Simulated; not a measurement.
## KMgH3 (Pm-3m): the gap up the ladder of methods

Wanted: a ladder of band gaps for KMgH3 (Pm-3m), from density functionals to G0W0.

Calculated with an electronic-structure code; density functionals, hybrids and G0W0, plane waves, PAW.

This is a report of a sequence of runs, with most program output left out.

In doubt: masses and optical values from hybrid runs of this build are listed as unsure (step 7), which bears on the screening that GW takes from such a start.

## Step 1: Set-up

It takes space group Pm-3m (No. 221, cubic). The conventional cell has a = 4.025 Å, b = 4.025 Å, c = 4.025 Å, α = 90.00°, β = 90.00°, γ = 90.00°. Nearest to K lie 12 H at 2.85 Å. Nearest to Mg lie 6 H at 2.01 Å. Nearest to H lie 2 Mg at 2.01 Å and 8 H at 2.85 Å and 4 K at 2.85 Å. Farther neighbours are not listed.

The cell and positions come from the Crystallography Open Database and are kept as given unless a step says otherwise. The default PAW set here is soft_2. Its files were made with PBE.

## Step 2: LDA on the 6×6×6 mesh

This step: DFT, LDA, plane waves, PAW.

Contents of input.yaml:

```yaml
crystal:
  lattice:
    - [4.025, 0.0, 0.0]
    - [0.0, 4.025, 0.0]
    - [0.0, 0.0, 4.025]
  atoms:
    - { symbol: K, position: [0.0, 0.0, 0.0] }
    - { symbol: Mg, position: [0.5, 0.5, 0.5] }
    - { symbol: H, position: [0.0, 0.5, 0.5] }
    - { symbol: H, position: [0.5, 0.0, 0.5] }
    - { symbol: H, position: [0.5, 0.5, 0.0] }
kpoints:
  mp_grid: { grid: [6, 6, 6] }
  band_path:
    path: [[0.0, 0.0, 0.0], [0.0, 0.5, 0.0], [0.5, 0.5, 0.0], [0.5, 0.5, 0.5]]
    npoints: 1
hamiltonian:
  xc: lda
scf:
  occupations: { method: fixed }
  n_extra_bands: 5
output:
  eigenvalues: true
  forces: true
  stress: true
```

Run with:

```console
$ dft run input.yaml --threads 3 --pin off --max-ram 64512MiB --backend cuda --events-out ev --progress --plain --runs-dir out --devices 1 --max-vram 24GiB  # rebuilt from the run's record
```

Run time: 4.9 s. Hardware: 1 × NVIDIA H100 80GB HBM3 (shared by 3 runs) with 3 threads of AMD EPYC 7R13 (Zen 3), shared host; peak memory 0.89 GiB.

This step gave:

```yaml
pressure: -2.945 GPa
gap: 2.057 eV
valence_top_at: X
conduction_bottom_at: R
least_direct_gap: 4.217 eV
```

Over mesh and listed points the gap is 2.057 eV, from k = (0.000, 0.500, 0.000) to k = (0.500, 0.500, 0.500). The least direct gap found is 4.217 eV, at k = (0.500, 0.500, 0.500).

## Step 3: PBEsol on the 6×6×6 mesh

This step: DFT, PBEsol, plane waves, PAW.

Changes to input.yaml since step 2:

```diff
@@ -17,3 +17,3 @@
 hamiltonian:
-  xc: lda
+  xc: pbesol
 scf:
```

Run time: 5.9 s. Hardware: 1 × NVIDIA H100 80GB HBM3 (shared by 3 runs) with 3 threads; peak memory 0.94 GiB; 5.1 s of CPU time.

This step gave:

* pressure: -1.239 GPa
* gap: 2.245 eV
* valence top at: X
* conduction bottom at: R
* least direct gap: 4.367 eV

Over mesh and listed points the gap is 2.245 eV, from k = (0.000, 0.500, 0.000) to k = (0.500, 0.500, 0.500). The least direct gap found is 4.367 eV, at k = (0.500, 0.500, 0.500). PBEsol against LDA: 2.245 − 2.057 = +0.188 eV, with the same mesh, files and cutoff, and both edges at the same k points.

## Step 4: PBE on the 6×6×6 mesh

Levels along a band path and on the mesh show where this functional puts the band edges.

This step: DFT, PBE, plane waves, PAW.

Changes to input.yaml since step 3:

```diff
@@ -14,8 +14,10 @@
   band_path:
-    path: [[0.0, 0.0, 0.0], [0.0, 0.5, 0.0], [0.5, 0.5, 0.0], [0.5, 0.5, 0.5]]
-    npoints: 1
+    path:
+      - [[0.0, 0.0, 0.0], [0.0, 0.5, 0.0], [0.5, 0.5, 0.0], [0.0, 0.0, 0.0], [0.5, 0.5, 0.5], [0.0, 0.5, 0.0]]
+      - [[0.5, 0.5, 0.5], [0.5, 0.5, 0.0]]
+    npoints: 10
 hamiltonian:
-  xc: pbesol
+  xc: pbe
 scf:
-  occupations: { method: fixed }
+  occupations: { method: fermi_dirac, width: 0.02 }
   n_extra_bands: 5
@@ -25 +27,5 @@
   stress: true
+  write_density: true
+  write_potential: true
+  elf: true
+  volumetric_format: npy
```

It took 2.2 s on 1 × NVIDIA H100 80GB HBM3 (shared by 3 runs) with 3 threads; peak memory 0.94 GiB; 2.2 s of CPU time.

This step gave:

- pressure: -0.03507 GPa
- gap: 2.451 eV
- valence top at: X
- conduction bottom at: R
- least direct gap: 4.502 eV

Over mesh and path the gap is 2.451 eV, from k = (0.000, 0.500, 0.000) to k = (0.500, 0.500, 0.500). The least direct gap found is 4.502 eV, at k = (0.500, 0.500, 0.500). PBE against PBEsol: 2.451 − 2.245 = +0.206 eV, with the same mesh, files and cutoff, and both edges at the same k points.

## Step 5: DDH-PBE0 on the 4×4×4 mesh

The input asks for a share of exact exchange of one over the crystal's ε∞, which the program works out first.

This step: DFT, dielectric-dependent PBE0 (fraction 1/eps_inf of PBE), plane waves, PAW.

Contents of input.yaml:

```yaml
crystal:
  lattice:
    - [4.025, 0.0, 0.0]
    - [0.0, 4.025, 0.0]
    - [0.0, 0.0, 4.025]
  atoms:
    - { symbol: K, position: [0.0, 0.0, 0.0] }
    - { symbol: Mg, position: [0.5, 0.5, 0.5] }
    - { symbol: H, position: [0.0, 0.5, 0.5] }
    - { symbol: H, position: [0.5, 0.0, 0.5] }
    - { symbol: H, position: [0.5, 0.5, 0.0] }
  host: atoms
kpoints:
  mp_grid: { grid: [4, 4, 4] }
  band_path:
    path: [[0.0, 0.0, 0.0], [0.0, 0.5, 0.0], [0.5, 0.5, 0.0], [0.5, 0.5, 0.5]]
    npoints: 1
hamiltonian:
  xc:
    exchange: pbe
    correlation: pbe
    exx: { coeff: inverse_dielectric }
scf:
  occupations: { method: fixed }
  n_extra_bands: 5
output:
  eigenvalues: true
```

It took 8.7 s on 1 × NVIDIA H100 80GB HBM3 (shared by 3 runs) with 3 threads; peak memory 1.2 GiB.

Numbers from this step:

```
gap                     : 4.416 eV
valence top at          : X
conduction bottom at    : R
least direct gap        : 6.723 eV
exact-exchange fraction : 0.2817
```

Over mesh and listed points the gap is 4.416 eV, from k = (0.000, 0.500, 0.000) to k = (0.500, 0.500, 0.500). The least direct gap found is 6.723 eV, at k = (0.500, 0.500, 0.500). DDH-PBE0 against PBE: 4.416 − 2.451 = +1.965 eV. The runs also differ in mesh (6×6×6 and 4×4×4), so how much of this comes from the functional alone is not known.

## Step 6: G0W0@PBE, 4×4×4 mesh, 418 empty bands, screening to 200 eV

G0W0 replaces the xc potential by a self-energy built once from the orbitals of the start. Levels are corrected in the window of bands that the input names, at points of the mesh.

This step: G0W0 on PBE, plane waves, PAW.

Contents of input.yaml:

```yaml
crystal:
  lattice:
    - [4.025, 0.0, 0.0]
    - [0.0, 4.025, 0.0]
    - [0.0, 0.0, 4.025]
  atoms:
    - { symbol: K, position: [0.0, 0.0, 0.0] }
    - { symbol: Mg, position: [0.5, 0.5, 0.5] }
    - { symbol: H, position: [0.0, 0.5, 0.5] }
    - { symbol: H, position: [0.5, 0.0, 0.5] }
    - { symbol: H, position: [0.5, 0.5, 0.0] }
kpoints:
  mp_grid: { grid: [4, 4, 4] }
hamiltonian:
  xc: pbe
scf:
  occupations: { method: fixed }
gw:
  n_empty_bands: 418
  ecut_chi: 200.0
  qp_bands: [v2, c2]
  qp_kpoints: band_edges
  screening: { model: contour_deformation }
```

It took 7.5 s on 1 × NVIDIA H100 80GB HBM3 (shared by 3 runs) with 3 threads; peak memory 1.4 GiB.

This step gave:

```yaml
bands_summed: 429
rpa_eps_infinity_on_this_mesh_eigenvalues: 3.270, 3.270, 3.270
plane_waves_in_the_screening_matrix: 437
g0w0_gap_over_the_corrected_points: 4.582 eV
k_of_the_valence_top: 0, 0, -0.5
k_of_the_conduction_bottom: -0.5, -0.5, -0.5
starting_gap_on_the_mesh: 2.451 eV
z_at_the_valence_top: 0.7700
z_at_the_conduction_bottom: 0.8142
least_direct_g0w0_gap_over_the_corrected_points: 6.678 eV
```

Over 7 of 10 irreducible mesh points the G0W0 gap is 4.582 eV, from k = (0.000, 0.000, -0.500) to k = (-0.500, -0.500, -0.500). The PBE gap of this run on the mesh is 2.451 eV. The two states that bound the G0W0 gap lie that far apart at the start, so the correction of the gap is 4.582 − 2.451 = +2.131 eV.

## Step 7: G0W0@HSE06, 4×4×4 mesh, 418 empty bands, screening to 200 eV

This step: G0W0 on HSE06, plane waves, PAW.

Changes to input.yaml since step 6:

```diff
@@ -14,3 +14,3 @@
 hamiltonian:
-  xc: pbe
+  xc: hse06
 scf:
```

Wall time 18 s (1 × NVIDIA H100 80GB HBM3 (shared by 3 runs) with 3 threads); peak memory 1.5 GiB; 24 s of CPU time.

This step gave:

```
bands summed                                    : 429
RPA ε∞ on this mesh (eigenvalues)               : 2.824, 2.824, 2.824
plane waves in the screening matrix             : 437
G0W0 gap over the corrected points              : 5.206 eV
k of the valence top                            : 0, 0, -0.5
k of the conduction bottom                      : -0.5, -0.5, -0.5
starting gap on the mesh                        : 3.467 eV
Z at the valence top                            : 0.8021
Z at the conduction bottom                      : 0.8392
least direct G0W0 gap over the corrected points : 7.403 eV
```

Over 7 of 10 irreducible mesh points the G0W0 gap is 5.206 eV, from k = (0.000, 0.000, -0.500) to k = (-0.500, -0.500, -0.500). The HSE06 gap of this run on the mesh is 3.467 eV. The two states that bound the G0W0 gap lie that far apart at the start, so the correction of the gap is 5.206 − 3.467 = +1.739 eV. G0W0@HSE06 against G0W0@PBE with 429 bands: 5.206 − 4.582 = +0.624 eV, with the same mesh, files and cutoffs, and both edges at the same k points.

## Step 8: G0W0@r2SCAN, 4×4×4 mesh, 418 empty bands, screening to 200 eV

This step: G0W0 on r2SCAN, plane waves, PAW.

Changes to input.yaml since step 7:

```diff
@@ -14,3 +14,3 @@
 hamiltonian:
-  xc: hse06
+  xc: r2scan
 scf:
```

It took 11 s on 1 × NVIDIA H100 80GB HBM3 (shared by 3 runs) with 3 threads; peak memory 1.5 GiB; 17 s of CPU time.

This step gave:

- bands summed: 429
- RPA ε∞ on this mesh (eigenvalues): 2.949, 2.949, 2.949
- plane waves in the screening matrix: 437
- G0W0 gap over the corrected points: 5.019 eV
- k of the valence top: 0, 0, -0.5
- k of the conduction bottom: -0.5, -0.5, -0.5
- starting gap on the mesh: 3.110 eV
- Z at the valence top: 0.7876
- Z at the conduction bottom: 0.8290
- least direct G0W0 gap over the corrected points: 7.155 eV

Over 7 of 10 irreducible mesh points the G0W0 gap is 5.019 eV, from k = (0.000, 0.000, -0.500) to k = (-0.500, -0.500, -0.500). The r2SCAN gap of this run on the mesh is 3.110 eV. The two states that bound the G0W0 gap lie that far apart at the start, so the correction of the gap is 5.019 − 3.110 = +1.909 eV. G0W0@r2SCAN against G0W0@HSE06 with 429 bands: 5.019 − 5.206 = −0.187 eV. The runs also differ in plane-wave cutoff (420 eV and 500 eV), so how much of this comes from the start alone is not known.

## Step 9: All levels together

Each gap is the least one over the points named; times are wall times on shared hosts, not benchmarks. A G0W0 time includes the run's own self-consistent start. Runs with listed points see these and the mesh alone, so an edge that moves elsewhere is missed. Rows marked * are further runs, not shown as steps, whose inputs differ from the G0W0 step on the same start in the columns given; solver thresholds can differ too. Symmetry makes (0.000, 0.500, 0.000) and (0.000, 0.000, -0.500) one point. Symmetry makes (0.500, 0.500, 0.500) and (-0.500, -0.500, -0.500) one point.

```
      level   mesh       files, cutoff  bands summed, screening                           points  gap (eV)             valence top         conduction bottom  least direct gap (eV)   time
        LDA  6×6×6  soft_2 PAW, 420 eV                        -           mesh and listed points     2.057   (0.000, 0.500, 0.000)     (0.500, 0.500, 0.500)                  4.217  4.9 s
     PBEsol  6×6×6  soft_2 PAW, 420 eV                        -           mesh and listed points     2.245   (0.000, 0.500, 0.000)     (0.500, 0.500, 0.500)                  4.367  5.9 s
        PBE  6×6×6  soft_2 PAW, 420 eV                        -                    mesh and path     2.451   (0.000, 0.500, 0.000)     (0.500, 0.500, 0.500)                  4.502  2.2 s
   DDH-PBE0  4×4×4  soft_2 PAW, 420 eV                        -           mesh and listed points     4.416   (0.000, 0.500, 0.000)     (0.500, 0.500, 0.500)                  6.723  8.7 s
  G0W0@PBE*  4×4×4  soft_2 PAW, 420 eV                79, 60 eV  7 of 10 irreducible mesh points     4.334  (0.000, 0.000, -0.500)  (-0.500, -0.500, -0.500)                  6.562  3.2 s
  G0W0@PBE*  4×4×4  soft_2 PAW, 420 eV              205, 120 eV  7 of 10 irreducible mesh points     4.489  (0.000, 0.000, -0.500)  (-0.500, -0.500, -0.500)                  6.626  5.2 s
   G0W0@PBE  4×4×4  soft_2 PAW, 420 eV              429, 200 eV  7 of 10 irreducible mesh points     4.582  (0.000, 0.000, -0.500)  (-0.500, -0.500, -0.500)                  6.678  7.5 s
 G0W0@HSE06  4×4×4  soft_2 PAW, 420 eV              429, 200 eV  7 of 10 irreducible mesh points     5.206  (0.000, 0.000, -0.500)  (-0.500, -0.500, -0.500)                  7.403   18 s
G0W0@r2SCAN  4×4×4  soft_2 PAW, 500 eV              429, 200 eV  7 of 10 irreducible mesh points     5.019  (0.000, 0.000, -0.500)  (-0.500, -0.500, -0.500)                  7.155   11 s
```

## Step 10: Summary of results

| Item | Value |
| --- | --- |
| LDA, over mesh and listed points | 2.057 eV |
| PBEsol, over mesh and listed points | 2.245 eV |
| PBE, over mesh and path | 2.451 eV |
| DDH-PBE0, over mesh and listed points | 4.416 eV |
| G0W0@PBE (429 bands, 4×4×4), over 7 of 10 irreducible mesh points | 4.582 eV |
| G0W0@HSE06, over 7 of 10 irreducible mesh points | 5.206 eV |
| G0W0@r2SCAN, over 7 of 10 irreducible mesh points | 5.019 eV |
| known limits | finite bands, screening cutoff and k mesh; no spin-orbit coupling in G0W0 |

The rows run from 2.057 eV (LDA) to 5.206 eV (G0W0@HSE06). They differ in mesh, plane-wave cutoff, bands and screening cutoff of G0W0 and the points over which the gap was sought as well as in level, so only pairs that share these are like for like. PBEsol against LDA: 2.245 − 2.057 = +0.188 eV, with the same mesh, files and cutoff, and both edges at the same k points. PBE against PBEsol: 2.451 − 2.245 = +0.206 eV, with the same mesh, files and cutoff, and both edges at the same k points. G0W0@HSE06 against G0W0@PBE with 429 bands: 5.206 − 4.582 = +0.624 eV, with the same mesh, files and cutoffs, and both edges at the same k points. The dielectric-dependent hybrid took 0.282 of exact exchange, against 0.25 in PBE0. G0W0@PBE (429 bands, 4×4×4) moves the gap of its own start on the mesh by 4.582 − 2.451 = +2.131 eV, between the same two levels. Both edges that PBE shows over mesh and path lie at k points where levels were corrected. Levels at other points were not corrected, so a lower G0W0 gap elsewhere in the zone is not ruled out. G0W0@HSE06 moves the gap of its own start on the mesh by 5.206 − 3.467 = +1.739 eV, between the same two levels. No HSE06 run over points off the mesh is shown, so for G0W0@HSE06 the gap over the whole zone is not known. G0W0@r2SCAN moves the gap of its own start on the mesh by 5.019 − 3.110 = +1.909 eV, between the same two levels. No r2SCAN run over points off the mesh is shown, so for G0W0@r2SCAN the gap over the whole zone is not known. For G0W0@PBE: from 79 bands and 60 eV to 429 bands and 200 eV the gap moves by 4.582 − 4.334 = +0.248 eV (rung by rung 4.334, 4.489, 4.582 eV); bands and screening cutoff rise together, so their parts are not told apart. A line in one over the bands through the two highest rungs gives 4.582 + (4.582 − 4.489) × 205 / (429 − 205) = 4.667 eV, and through the pair below 4.489 + (4.489 − 4.334) × 79 / (205 − 79) = 4.586 eV. The two differ by 0.081 eV, not under the 0.030 eV asked, so the law does not hold well over these rungs and the limit is not known. The other G0W0 rows are shown at one basis each (429 bands), so their distance from the limit is not known here. The G0W0 runs are scalar-relativistic. This is the ideal cubic cell; tilts or off-centring, which many perovskites show locally, are not in it. No pair of G0W0 runs that differ in the mesh alone is shown (4×4×4 is a supercell whose nearest images lie 16 Å apart), so the error from the mesh is not known here. G0W0@PBE runs of this series with other atomic data on the same mesh, not shown as steps, give 4.603 eV (hard PAW, 800 eV, 631 bands, screening to 260 eV); where bands and cutoffs differ too, the part of the files is not isolated.

[Paths, hosts, dates, memory and timing lines, banners, echoed tables and standing remarks are left out of the program output.]

[Logs are printed without paths, hosts, clocks, repeated set-up lines and the standing remarks that a program may print on its own settings, such as how far it seeks lower states.]

[Runs of the session that timed out or met a known fault of the program may be left out.]

[Cells called generated may have been cut or substituted from an entry of the Crystallography Open Database or the Materials Project.]

[Hosts, paths, dates, database ids (printed as entryN), source tags and the programs' standing remarks are cut or masked in the printed files.]

[Where an RPA ε∞ is given, it is that of the G0W0 mesh and is not shown converged in it. Names of k-points follow the symmetry that the program found, which can be lower than the space group named. Band edges on a path are those of the sampled points; other points can move an edge, and change direct to indirect where valleys lie close.]

[Hybrid gaps are those of their k-mesh and are not shown converged in it.]
